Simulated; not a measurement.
## Magnetic state of FeSb2 from several starts

A self-consistent run ends on one state, which hangs on the start. Several orders of FeSb2 are therefore started and their energies compared.

Main program and level: unnamed code; r²SCAN; plane-wave spin-polarised DFT, collinear, default PAW files, self-consistent single point.

This is a report of a sequence of runs, with most program output left out.

In doubt: couplings from runs with rigid moments are approximate, which bears on exchange couplings and what follows from them.

## 1. The starting structure

It takes space group Pnnm (No. 58, orthorhombic). The conventional cell has a = 5.823 Å, b = 6.523 Å, c = 3.194 Å, α = 90.00°, β = 90.00°, γ = 90.00°. Fe has 6 Sb at 2.57 to 2.59 Å nearest. Nearest to Sb lie 3 Fe at 2.57 to 2.59 Å. Farther neighbours are not listed.

Coordinates:

```cif
data_structure
_symmetry_space_group_name_H-M 'Pnnm'
_symmetry_Int_Tables_number 58
_cell_length_a 5.8230
_cell_length_b 6.5230
_cell_length_c 3.1940
_cell_angle_alpha 90.000
_cell_angle_beta 90.000
_cell_angle_gamma 90.000
_cell_volume 121.32
loop_
_atom_site_label
_atom_site_type_symbol
_atom_site_symmetry_multiplicity
_atom_site_Wyckoff_symbol
_atom_site_fract_x
_atom_site_fract_y
_atom_site_fract_z
_atom_site_occupancy
Fe1 Fe 2 a 0.00000 0.00000 0.00000 1
Sb1 Sb 4 g 0.18820 0.64370 0.00000 1
```

## 2. Start 1: ferro ++

A self-consistent run from these starting moments shows which magnetic state they lead to.

All moments start parallel, the simplest order.

input.yaml reads:

```yaml
crystal:
  lattice:
    - [5.823, 0.0, 0.0]
    - [0.0, 6.523, 0.0]
    - [0.0, 0.0, 3.194]
  atoms:
    - { symbol: Fe, position: [0.0, 0.0, 0.0], spin: 2.8 }
    - { symbol: Fe, position: [0.5, 0.5, 0.5], spin: 2.8 }
    - { symbol: Sb, position: [0.1882, 0.6437, 0.0] }
    - { symbol: Sb, position: [0.8118, 0.3563, 0.0] }
    - { symbol: Sb, position: [0.6882, 0.8563, 0.5] }
    - { symbol: Sb, position: [0.3118, 0.1437, 0.5] }
magnetization:
  spin_polarized: true
kpoints:
  mp_grid: { grid: [6, 6, 10] }
hamiltonian:
  xc: r2scan
scf:
  occupations: { method: fermi_dirac, width: 0.1 }
  lower_state_search: "off"
checkpoint:
  write: ground.run
  compress: false
  write_wavefunctions: false
  write_every: 100000
```

Started as:

```console
> dft run input.yaml --threads 4 --pin off --max-ram 8192MiB --backend cpu --events-out ev --progress --plain --runs-dir out
```

The job ended after 51 s (4 threads of AMD EPYC 9R45, shared host; peak memory 1.6 GiB; 3 min of CPU time).

Site moment by atom:

```tsv
atom	site moment (μB)
Fe1	1.36
Fe2	1.36
Sb3	-0.06
Sb4	-0.06
Sb5	-0.06
Sb6	-0.06
```

The run ends ferromagnetic, with moments up to 1.36 μB.

## 3. Start 2: antiferro q=(0,0,1/2) +−+−

Wavevectors q are in fractions of the reciprocal vectors of the first cell as typed.

Opposed moments come next; the k mesh has the same density, so that energies compare.

The cell is doubled to 12 atoms to hold this order.

input.yaml, the sections that differ from step 2:

```yaml
crystal:
  lattice:
    - [5.823, 0.0, 0.0]
    - [0.0, 6.523, 0.0]
    - [0.0, 0.0, 6.388]
  atoms:
    - { symbol: Fe, position: [0.0, 0.0, 0.0], spin: 2.8 }
    - { symbol: Fe, position: [0.0, 0.0, 0.5], spin: -2.8 }
    - { symbol: Fe, position: [0.5, 0.5, 0.25], spin: 2.8 }
    - { symbol: Fe, position: [0.5, 0.5, 0.75], spin: -2.8 }
    - { symbol: Sb, position: [0.1882, 0.6437, 0.0] }
    - { symbol: Sb, position: [0.1882, 0.6437, 0.5] }
    - { symbol: Sb, position: [0.8118, 0.3563, 0.0] }
    - { symbol: Sb, position: [0.8118, 0.3563, 0.5] }
    - { symbol: Sb, position: [0.6882, 0.8563, 0.25] }
    - { symbol: Sb, position: [0.6882, 0.8563, 0.75] }
    - { symbol: Sb, position: [0.3118, 0.1437, 0.25] }
    - { symbol: Sb, position: [0.3118, 0.1437, 0.75] }
kpoints:
  mp_grid: { grid: [6, 6, 5] }
output:
  write_density: true
  write_potential: true
  elf: true
  volumetric_format: npy
# magnetization, hamiltonian, scf, checkpoint: as in step 2
```

The job ended after 64 s (4 threads; peak memory 2.7 GiB).

Site moment by atom:

```tsv
atom	site moment (μB)
Fe1	1.52
Fe2	-1.52
Fe3	1.52
Fe4	-1.52
Sb5	-0.03
Sb6	0.03
Sb7	-0.03
Sb8	0.03
Sb9	-0.03
Sb10	0.03
Sb11	-0.03
Sb12	0.03
```

The run ends antiferromagnetic, with moments up to 1.52 μB, 17.5 meV an atom below the first run in free energy.

## 4. Order 3, typed as antiferro +−

input.yaml, the sections that differ from step 3:

```yaml
crystal:
  lattice:
    - [5.823, 0.0, 0.0]
    - [0.0, 6.523, 0.0]
    - [0.0, 0.0, 3.194]
  atoms:
    - { symbol: Fe, position: [0.0, 0.0, 0.0], spin: 2.8 }
    - { symbol: Fe, position: [0.5, 0.5, 0.5], spin: -2.8 }
    - { symbol: Sb, position: [0.1882, 0.6437, 0.0] }
    - { symbol: Sb, position: [0.8118, 0.3563, 0.0] }
    - { symbol: Sb, position: [0.6882, 0.8563, 0.5] }
    - { symbol: Sb, position: [0.3118, 0.1437, 0.5] }
kpoints:
  mp_grid: { grid: [6, 6, 10] }
# magnetization, hamiltonian, scf, checkpoint: as in step 3
# output: removed
```

Elapsed: 32 s, on 4 threads; peak memory 1.8 GiB; 2 min of CPU time.

Site moment by atom:

```tsv
atom	site moment (μB)
Fe1	1.88
Fe2	-1.88
Sb3	0.02
Sb4	0.02
Sb5	-0.02
Sb6	-0.02
```

The run ends antiferromagnetic, with moments up to 1.88 μB, 24.8 meV an atom below the first run in free energy.

## 5. Run 4 (antiferro q=(1/2,0,0) +−+−)

The cell is doubled to 12 atoms to hold this order.

input.yaml, the sections that differ from step 4:

```yaml
crystal:
  lattice:
    - [11.646, 0.0, 0.0]
    - [0.0, 6.523, 0.0]
    - [0.0, 0.0, 3.194]
  atoms:
    - { symbol: Fe, position: [0.0, 0.0, 0.0], spin: 2.8 }
    - { symbol: Fe, position: [0.5, 0.0, 0.0], spin: -2.8 }
    - { symbol: Fe, position: [0.25, 0.5, 0.5], spin: 2.8 }
    - { symbol: Fe, position: [0.75, 0.5, 0.5], spin: -2.8 }
    - { symbol: Sb, position: [0.0941, 0.6437, 0.0] }
    - { symbol: Sb, position: [0.5941, 0.6437, 0.0] }
    - { symbol: Sb, position: [0.4059, 0.3563, 0.0] }
    - { symbol: Sb, position: [0.9059, 0.3563, 0.0] }
    - { symbol: Sb, position: [0.3441, 0.8563, 0.5] }
    - { symbol: Sb, position: [0.8441, 0.8563, 0.5] }
    - { symbol: Sb, position: [0.1559, 0.1437, 0.5] }
    - { symbol: Sb, position: [0.6559, 0.1437, 0.5] }
kpoints:
  mp_grid: { grid: [3, 6, 10] }
# magnetization, hamiltonian, scf, checkpoint: as in step 4
```

It took 61 s on 4 threads; peak memory 2.7 GiB.

The run ends antiferromagnetic, with moments up to 1.74 μB, 7.33 meV an atom below the first run in free energy.

## 6. Energies of the orders

Lowest of the starts tried; no proof of the ground state. Ranking, by row:

```tsv
typed order	final state	order kept	energy over the lowest (meV an atom)	energy (meV a magnetic atom)	largest moment (μB)	net moment (μB a cell)	atoms
antiferro +-	antiferromagnetic	yes	0	0	1.884	0	6
antiferro q=(0,0,1/2) +-+-	antiferromagnetic	yes	7.269	21.81	1.522	0	12
antiferro q=(1/2,0,0) +-+-	antiferromagnetic	yes	17.42	52.27	1.738	0	12
ferro ++	ferromagnetic	yes	24.75	74.26	1.36	2.081	6
```

## 7. Do the couplings give these energies?

Couplings from a run on the lowest state (rigid moments), the nearest shells, then any above a tenth of the largest J:

```tsv
pair	distance (Å)	mean J (meV)	range within the shell (meV)
Fe–Fe	3.19	19.4	0
Fe–Fe	4.65	-5.02	0
Fe–Fe	5.82	-0.430	0
Fe–Fe	6.39	-3.59	0
Fe–Fe	6.49	-1.48	0
Fe–Fe	6.52	-1.86	0
Fe–Fe	6.64	-0.258	0
Fe–Fe	7.26	-0.285	0
```

With E = −Σ J e·e over ordered pairs, summed pair by pair out to 11.59 Å, the orders cost (meV a magnetic atom):

```tsv
typed order	self-consistent	from the couplings
antiferro +-	0.0	0.0
antiferro q=(0,0,1/2) +-+-	21.8	129.8
antiferro q=(1/2,0,0) +-+-	52.3	51.0
ferro ++	74.3	109.1
```

## 8. Outcome

```yaml
lowest_state_found: antiferromagnetic (typed antiferro +−)
largest_site_moment_in_that_state: 1.88 μB
net_moment_a_cell_in_that_state: 0 μB
next_state: antiferromagnetic, 21.8 meV a magnetic atom higher
```

What this shows: Of the runs that finished, the antiferromagnetic state from the start «antiferro +−» lies lowest, with moments up to 1.88 μB, 22 meV a magnetic atom below the next, another antiferromagnetic state. The couplings rank the orders otherwise than the self-consistent runs; why was not tested.

Caveats: Only free energies at a smearing of 0.1 eV are compared; with states at the Fermi level the differences shift at zero width. Only 4 distinct end states were reached, which is no proof of the ground state: further patterns and wavevectors are not in the ranking. The cell is a database entry; whether it is the phase that this substance takes at low temperature was not checked, so the results belong to this structure alone. The program's own search for lower states was off in the run that this rests on.

[Logs and program files are shortened in this print: banners, set-up blocks, solver, clock and traceback lines can be left out without a mark of their own.]

[Logs are printed without paths, hosts, clocks, repeated set-up lines and the standing remarks that a program may print on its own settings, such as how far it seeks lower states.]

[Hosts, paths, dates, database ids (printed as entryN), source tags and the programs' standing remarks are cut or masked in the printed files.]

[Where a cell is said to come from a database of computed structures, the database is the Materials Project.]
